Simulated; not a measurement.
## Magnetic state of hypothetical GdZn2Si2 from several starts

A self-consistent run ends on one state, which hangs on the start. Several orders of hypothetical GdZn2Si2 are therefore started and their energies compared.

Method: LDA with U = 6 eV on Gd f; plane-wave spin-polarised DFT, collinear, default PAW files, relaxation of atoms and cell.

Most raw output is cut from this account.

### Step 1. The starting structure

It takes space group I4/mmm (No. 139, tetragonal). The conventional cell has a = 4.224 Å, b = 4.224 Å, c = 10.107 Å, α = 90.00°, β = 90.00°, γ = 90.00°. Gd has 10 Si at 3.21 to 3.88 Å and 8 Zn at 3.29 Å nearest. Nearest to Zn lie 4 Si at 2.51 Å and 4 Zn at 2.99 Å and 4 Gd at 3.29 Å. Nearest to Si lie 1 Si at 2.35 Å and 4 Zn at 2.51 Å and 5 Gd at 3.21 to 3.88 Å. invented: EuZn2Si2 (I4/mmm) with Gd for Eu. Farther neighbours are not listed.

### Step 2. A first, coarse relaxation

Cell and atoms are relaxed together, until forces and stress fall under their thresholds.

input.yaml

```yaml
crystal:
  lattice:
    - [-2.112244, 2.112244, 5.053327]
    - [2.112244, -2.112244, 5.053327]
    - [2.112244, 2.112244, -5.053327]
  atoms:
    - { symbol: Gd, position: [0.0, 0.0, 0.0], spin: 7.0 }
    - { symbol: Zn, position: [0.25, 0.75, 0.5] }
    - { symbol: Zn, position: [0.75, 0.25, 0.5] }
    - { symbol: Si, position: [0.61649902, 0.61649902, 0.0] }
    - { symbol: Si, position: [0.38350098, 0.38350098, 0.0] }
magnetization:
  spin_polarized: true
kpoints:
  mp_grid: { grid: [8, 8, 8] }
hamiltonian:
  xc: lda
  hubbard: { sites: [{ species: Gd, l: f, u_eff: 6.0 }] }
scf:
  occupations: { method: fermi_dirac, width: 0.05 }
  lower_state_search: "off"
relax:
  adjacent_minimum: "off"
  f_tol: 0.05
  max_steps: 40
  cell: { stress_tol: 0.5 }
```

The run is started by

```bash
> dft run input.yaml --threads 2 --pin off --max-ram 5120MiB --backend cpu --events-out ev --progress --plain --runs-dir out
```

The job ended after 70 s (2 threads of Arm Neoverse V2, shared host; peak memory 0.73 GiB; 2.3 min of CPU time).

Relaxation path:

| step | energy less that of the first step (eV) | largest force component (eV/Å) | pressure (GPa) | volume (Å³) |
| --- | --- | --- | --- | --- |
| 1 | 0.0000 | 0.0466 | -6.76 | 90.18 |
| 2 | -0.3017 | 0.0545 | -0.46 | 83.23 |
| 3 | -0.3240 | 0.0036 | 1.75 | 81.38 |
| 4 | -0.3317 | 0.0728 | 0.08 | 82.66 |
| 5 | -0.3320 | 0.0055 | 0.01 | 82.71 |
| 6* | -0.3309 | 0.0042 | 0.00 | 82.71 |

Relaxation steps marked * repeat the geometry before them on a plane-wave basis chosen anew for their cell, so energy and pressure can jump there.

Forces are held to the 16 operations that the run works with; a distortion that breaks them can't arise in this run.

| conventional cell, symmetrised | before | after | change |
| --- | --- | --- | --- |
| a (Å) | 4.224 | 3.950 | -6.5 % |
| b (Å) | 4.224 | 3.950 | -6.5 % |
| c (Å) | 10.107 | 10.601 | +4.9 % |
| volume (Å³/atom) | 18.04 | 16.54 | -8.3 % |

The atoms that moved most (Å, as changes of fractional coordinates times the final cell):

| atom | dx | dy | dz | length |
| --- | --- | --- | --- | --- |
| Si4 | 0.000 | 0.000 | -0.068 | 0.068 |
| Si5 | 0.000 | 0.000 | 0.068 | 0.068 |

The relaxation ends with a largest force component of 0.0042 eV/Å and a pressure of 0.00 GPa.

### Step 3. Relaxing the structure

This relaxation starts from the cell in which the run before ended, with a plane-wave basis chosen for that cell.

input.yaml, the sections that differ from step 2:

```yaml
crystal:
  lattice:
    - [-1.97510598, 1.97510598, 5.30065745]
    - [1.97510598, -1.97510598, 5.30065745]
    - [1.97510598, 1.97510598, -5.30065745]
  atoms:
    - { symbol: Gd, position: [0.0, 0.0, 0.0], spin: 7.0 }
    - { symbol: Zn, position: [0.25, 0.75, 0.5] }
    - { symbol: Zn, position: [0.75, 0.25, 0.5] }
    - { symbol: Si, position: [0.61006921, 0.61006921, 0.0] }
    - { symbol: Si, position: [0.38993079, 0.38993079, 0.0] }
kpoints:
  mp_grid: { grid: [12, 12, 12] }
relax:
  adjacent_minimum: "off"
  f_tol: 0.01
  max_steps: 60
  cell: {}
# magnetization, hamiltonian, scf: as in step 2
```

Wall time 1.8 min (2 threads); peak memory 1.2 GiB; 3.5 min of CPU time.

Little changed from the start: no atom moved by 0.005 Å and no cell edge by 0.1 %.

### Step 4. Order 1, typed as ferro +

The density is converged from the given moments; the state reached depends on that start.

All moments start parallel, the simplest order.

input.yaml, the sections that differ from step 3:

```yaml
crystal:
  lattice:
    - [-1.97489539, 1.97489539, 5.30490409]
    - [1.97489539, -1.97489539, 5.30490409]
    - [1.97489539, 1.97489539, -5.30490409]
  atoms:
    - { symbol: Gd, position: [0.0, 0.0, 0.0], spin: 7.0 }
    - { symbol: Zn, position: [0.25, 0.75, 0.5] }
    - { symbol: Zn, position: [0.75, 0.25, 0.5] }
    - { symbol: Si, position: [0.61015905, 0.61015905, 0.0] }
    - { symbol: Si, position: [0.38984095, 0.38984095, 0.0] }
checkpoint:
  write: ground.run
  compress: false
  write_wavefunctions: false
  write_every: 100000
# magnetization, kpoints, hamiltonian, scf: as in step 3
# relax: removed
```

It took 43 s on 2 threads; peak memory 1 GiB; 84 s of CPU time.

Site moment by atom:

| atom | site moment (μB) |
| --- | --- |
| Gd1 | 7.06 |
| Zn2 | -0.01 |
| Zn3 | -0.01 |
| Si4 | -0.01 |
| Si5 | -0.01 |

The run ends ferromagnetic, with moments up to 7.06 μB.

### Step 5. Order 2, typed as antiferro q=(0,1/2,0) +−

Wavevectors q are in fractions of the reciprocal vectors of the first cell as typed.

Now an order with opposed moments, at the same cutoff and smearing.

This order needs a doubled cell of 10 atoms.

input.yaml, the sections that differ from step 4:

```yaml
crystal:
  lattice:
    - [-1.97489539, 1.97489539, 5.30490409]
    - [3.94979078, -3.94979078, 10.60980818]
    - [1.97489539, 1.97489539, -5.30490409]
  atoms:
    - { symbol: Gd, position: [0.0, 0.0, 0.0], spin: 7.0 }
    - { symbol: Gd, position: [0.0, 0.5, 0.0], spin: -7.0 }
    - { symbol: Zn, position: [0.25, 0.375, 0.5] }
    - { symbol: Zn, position: [0.25, 0.875, 0.5] }
    - { symbol: Zn, position: [0.75, 0.125, 0.5] }
    - { symbol: Zn, position: [0.75, 0.625, 0.5] }
    - { symbol: Si, position: [0.61015905, 0.305079525, 0.0] }
    - { symbol: Si, position: [0.61015905, 0.805079525, 0.0] }
    - { symbol: Si, position: [0.38984095, 0.194920475, 0.0] }
    - { symbol: Si, position: [0.38984095, 0.694920475, 0.0] }
kpoints:
  mp_grid: { grid: [12, 6, 12] }
# magnetization, hamiltonian, scf, checkpoint: as in step 4
```

Wall time 2.6 min (2 threads); peak memory 3.7 GiB; 5 min of CPU time.

Site moment by atom:

| atom | site moment (μB) |
| --- | --- |
| Gd1 | 7.09 |
| Gd2 | -7.09 |
| Zn3 | 0.00 |
| Zn4 | 0.00 |
| Zn5 | 0.00 |
| Zn6 | 0.00 |
| Si7 | 0.00 |
| Si8 | 0.00 |
| Si9 | 0.00 |
| Si10 | 0.00 |

The run ends antiferromagnetic, with moments up to 7.09 μB, 1.98 meV an atom below the first run in free energy.

### Step 6. Start 3: antiferro q=(1/2,1/2,1/2) +−

A self-consistent run from these starting moments shows which magnetic state they lead to.

The cell is doubled to 10 atoms to hold this order.

This run holds the same structure in another cell (a 5.995 → 11.990 Å, b 11.990 → 10.610 Å, c 5.995 → 3.950 Å, α 141.5 → 90.0°, β 141.5 → 70.8°, γ 55.5 → 27.8°).

input.yaml, the sections that differ from step 5:

```yaml
crystal:
  lattice:
    - [-3.94979078, 3.94979078, 10.60980818]
    - [0.0, 0.0, 10.60980818]
    - [0.0, 3.94979078, 0.0]
  atoms:
    - { symbol: Gd, position: [0.0, 0.0, 0.0], spin: 7.0 }
    - { symbol: Gd, position: [0.5, 0.0, 0.0], spin: -7.0 }
    - { symbol: Zn, position: [0.5, 0.75, 0.5] }
    - { symbol: Zn, position: [0.0, 0.75, 0.5] }
    - { symbol: Zn, position: [0.0, 0.25, 0.5] }
    - { symbol: Zn, position: [0.5, 0.25, 0.5] }
    - { symbol: Si, position: [0.0, 0.61015905, 0.0] }
    - { symbol: Si, position: [0.5, 0.61015905, 0.0] }
    - { symbol: Si, position: [0.0, 0.38984095, 0.0] }
    - { symbol: Si, position: [0.5, 0.38984095, 0.0] }
kpoints:
  mp_grid: { grid: [6, 12, 12] }
# magnetization, hamiltonian, scf, checkpoint: as in step 5
```

Wall time 2.1 min (2 threads); peak memory 2 GiB.

Site moment by atom:

| atom | site moment (μB) |
| --- | --- |
| Gd1 | 7.08 |
| Gd2 | -7.08 |
| Zn3 | 0.00 |
| Zn4 | 0.00 |
| Zn5 | 0.00 |
| Zn6 | 0.00 |
| Si7 | 0.02 |
| Si8 | -0.02 |
| Si9 | 0.02 |
| Si10 | -0.02 |

The run ends antiferromagnetic, with moments up to 7.08 μB, 1.72 meV an atom below the first run in free energy.

### Step 7. Run 4 (antiferro q=(0,0,1/2) +−)

This order needs a doubled cell of 10 atoms.

This run holds the same structure in another cell (a 11.990 → 5.995 Å, b 10.610 → 5.995 Å, c 3.950 → 11.990 Å, α 90.0 → 141.5°, β 70.8 → 141.5°, γ 27.8 → 55.5°).

input.yaml, the sections that differ from step 6:

```yaml
crystal:
  lattice:
    - [-1.97489539, 1.97489539, 5.30490409]
    - [1.97489539, -1.97489539, 5.30490409]
    - [3.94979078, 3.94979078, -10.60980818]
  atoms:
    - { symbol: Gd, position: [0.0, 0.0, 0.0], spin: 7.0 }
    - { symbol: Gd, position: [0.0, 0.0, 0.5], spin: -7.0 }
    - { symbol: Zn, position: [0.25, 0.75, 0.25] }
    - { symbol: Zn, position: [0.25, 0.75, 0.75] }
    - { symbol: Zn, position: [0.75, 0.25, 0.25] }
    - { symbol: Zn, position: [0.75, 0.25, 0.75] }
    - { symbol: Si, position: [0.61015905, 0.61015905, 0.0] }
    - { symbol: Si, position: [0.61015905, 0.61015905, 0.5] }
    - { symbol: Si, position: [0.38984095, 0.38984095, 0.0] }
    - { symbol: Si, position: [0.38984095, 0.38984095, 0.5] }
kpoints:
  mp_grid: { grid: [12, 12, 6] }
# magnetization, hamiltonian, scf, checkpoint: as in step 6
```

Wall time 81 s (2 threads); peak memory 2.5 GiB; 2.7 min of CPU time.

The run ends antiferromagnetic, with moments up to 7.08 μB, 1.53 meV an atom below the first run in free energy.

### Step 8. Ranking

Lowest of the starts tried; no proof of the ground state. Ranking, by row:

| typed order | final state | order kept | energy over the lowest (meV an atom) | energy (meV a magnetic atom) | largest moment (μB) | net moment (μB a cell) | atoms |
| --- | --- | --- | --- | --- | --- | --- | --- |
| antiferro q=(0,1/2,0) +- | antiferromagnetic | yes | 0 | 0 | 7.086 | 0 | 10 |
| antiferro q=(1/2,1/2,1/2) +- | antiferromagnetic | yes | 0.265 | 1.324 | 7.081 | 0 | 10 |
| antiferro q=(0,0,1/2) +- | antiferromagnetic | yes | 0.447 | 2.237 | 7.082 | 0 | 10 |
| ferro + | ferromagnetic | yes | 1.981 | 9.903 | 7.059 | 7.09 | 5 |

### Step 9. Summary of results

```yaml
lowest_state_found: antiferromagnetic (typed antiferro q=(0,1/2,0) +−)
largest_site_moment_in_that_state: 7.09 μB
net_moment_a_cell_in_that_state: 0 μB
next_state: antiferromagnetic, 1.32 meV a magnetic atom higher
```

**Reading.** Of the runs that finished, the antiferromagnetic state from the start «antiferro q=(0,1/2,0) +−» lies lowest, with moments up to 7.09 μB, 1.3 meV a magnetic atom below the next, another antiferromagnetic state. The two lowest states lie so close that the mesh, the functional or spin–orbit coupling could swap them. The moments on Gd change by no more than 1 % between the orders, so they keep their size. Over both relaxations the volume changed by -8.2 %. The shortest Gd–Gd distance went from 4.22 to 3.95 Å.

**Limits.** Only free energies at a smearing of 0.05 eV are compared; with states at the Fermi level the differences shift at zero width. Only the starts of this study were tried, which is no proof of the ground state: further patterns and wavevectors are not in the ranking. The program's own search for lower states was off in the run that this rests on. The 4f shell is half filled, so it carries no orbital moment to first order.

[Logs and program files are shortened in this print: banners, set-up blocks, solver, clock and traceback lines can be left out without a mark of their own.]

[Logs are printed without paths, hosts, clocks, repeated set-up lines and the standing remarks that a program may print on its own settings, such as how far it seeks lower states.]

[Hosts, paths, dates, database ids (printed as entryN), source tags and the programs' standing remarks are cut or masked in the printed files.]

[Where a cell is said to come from a database of computed structures, the database is the Materials Project.]
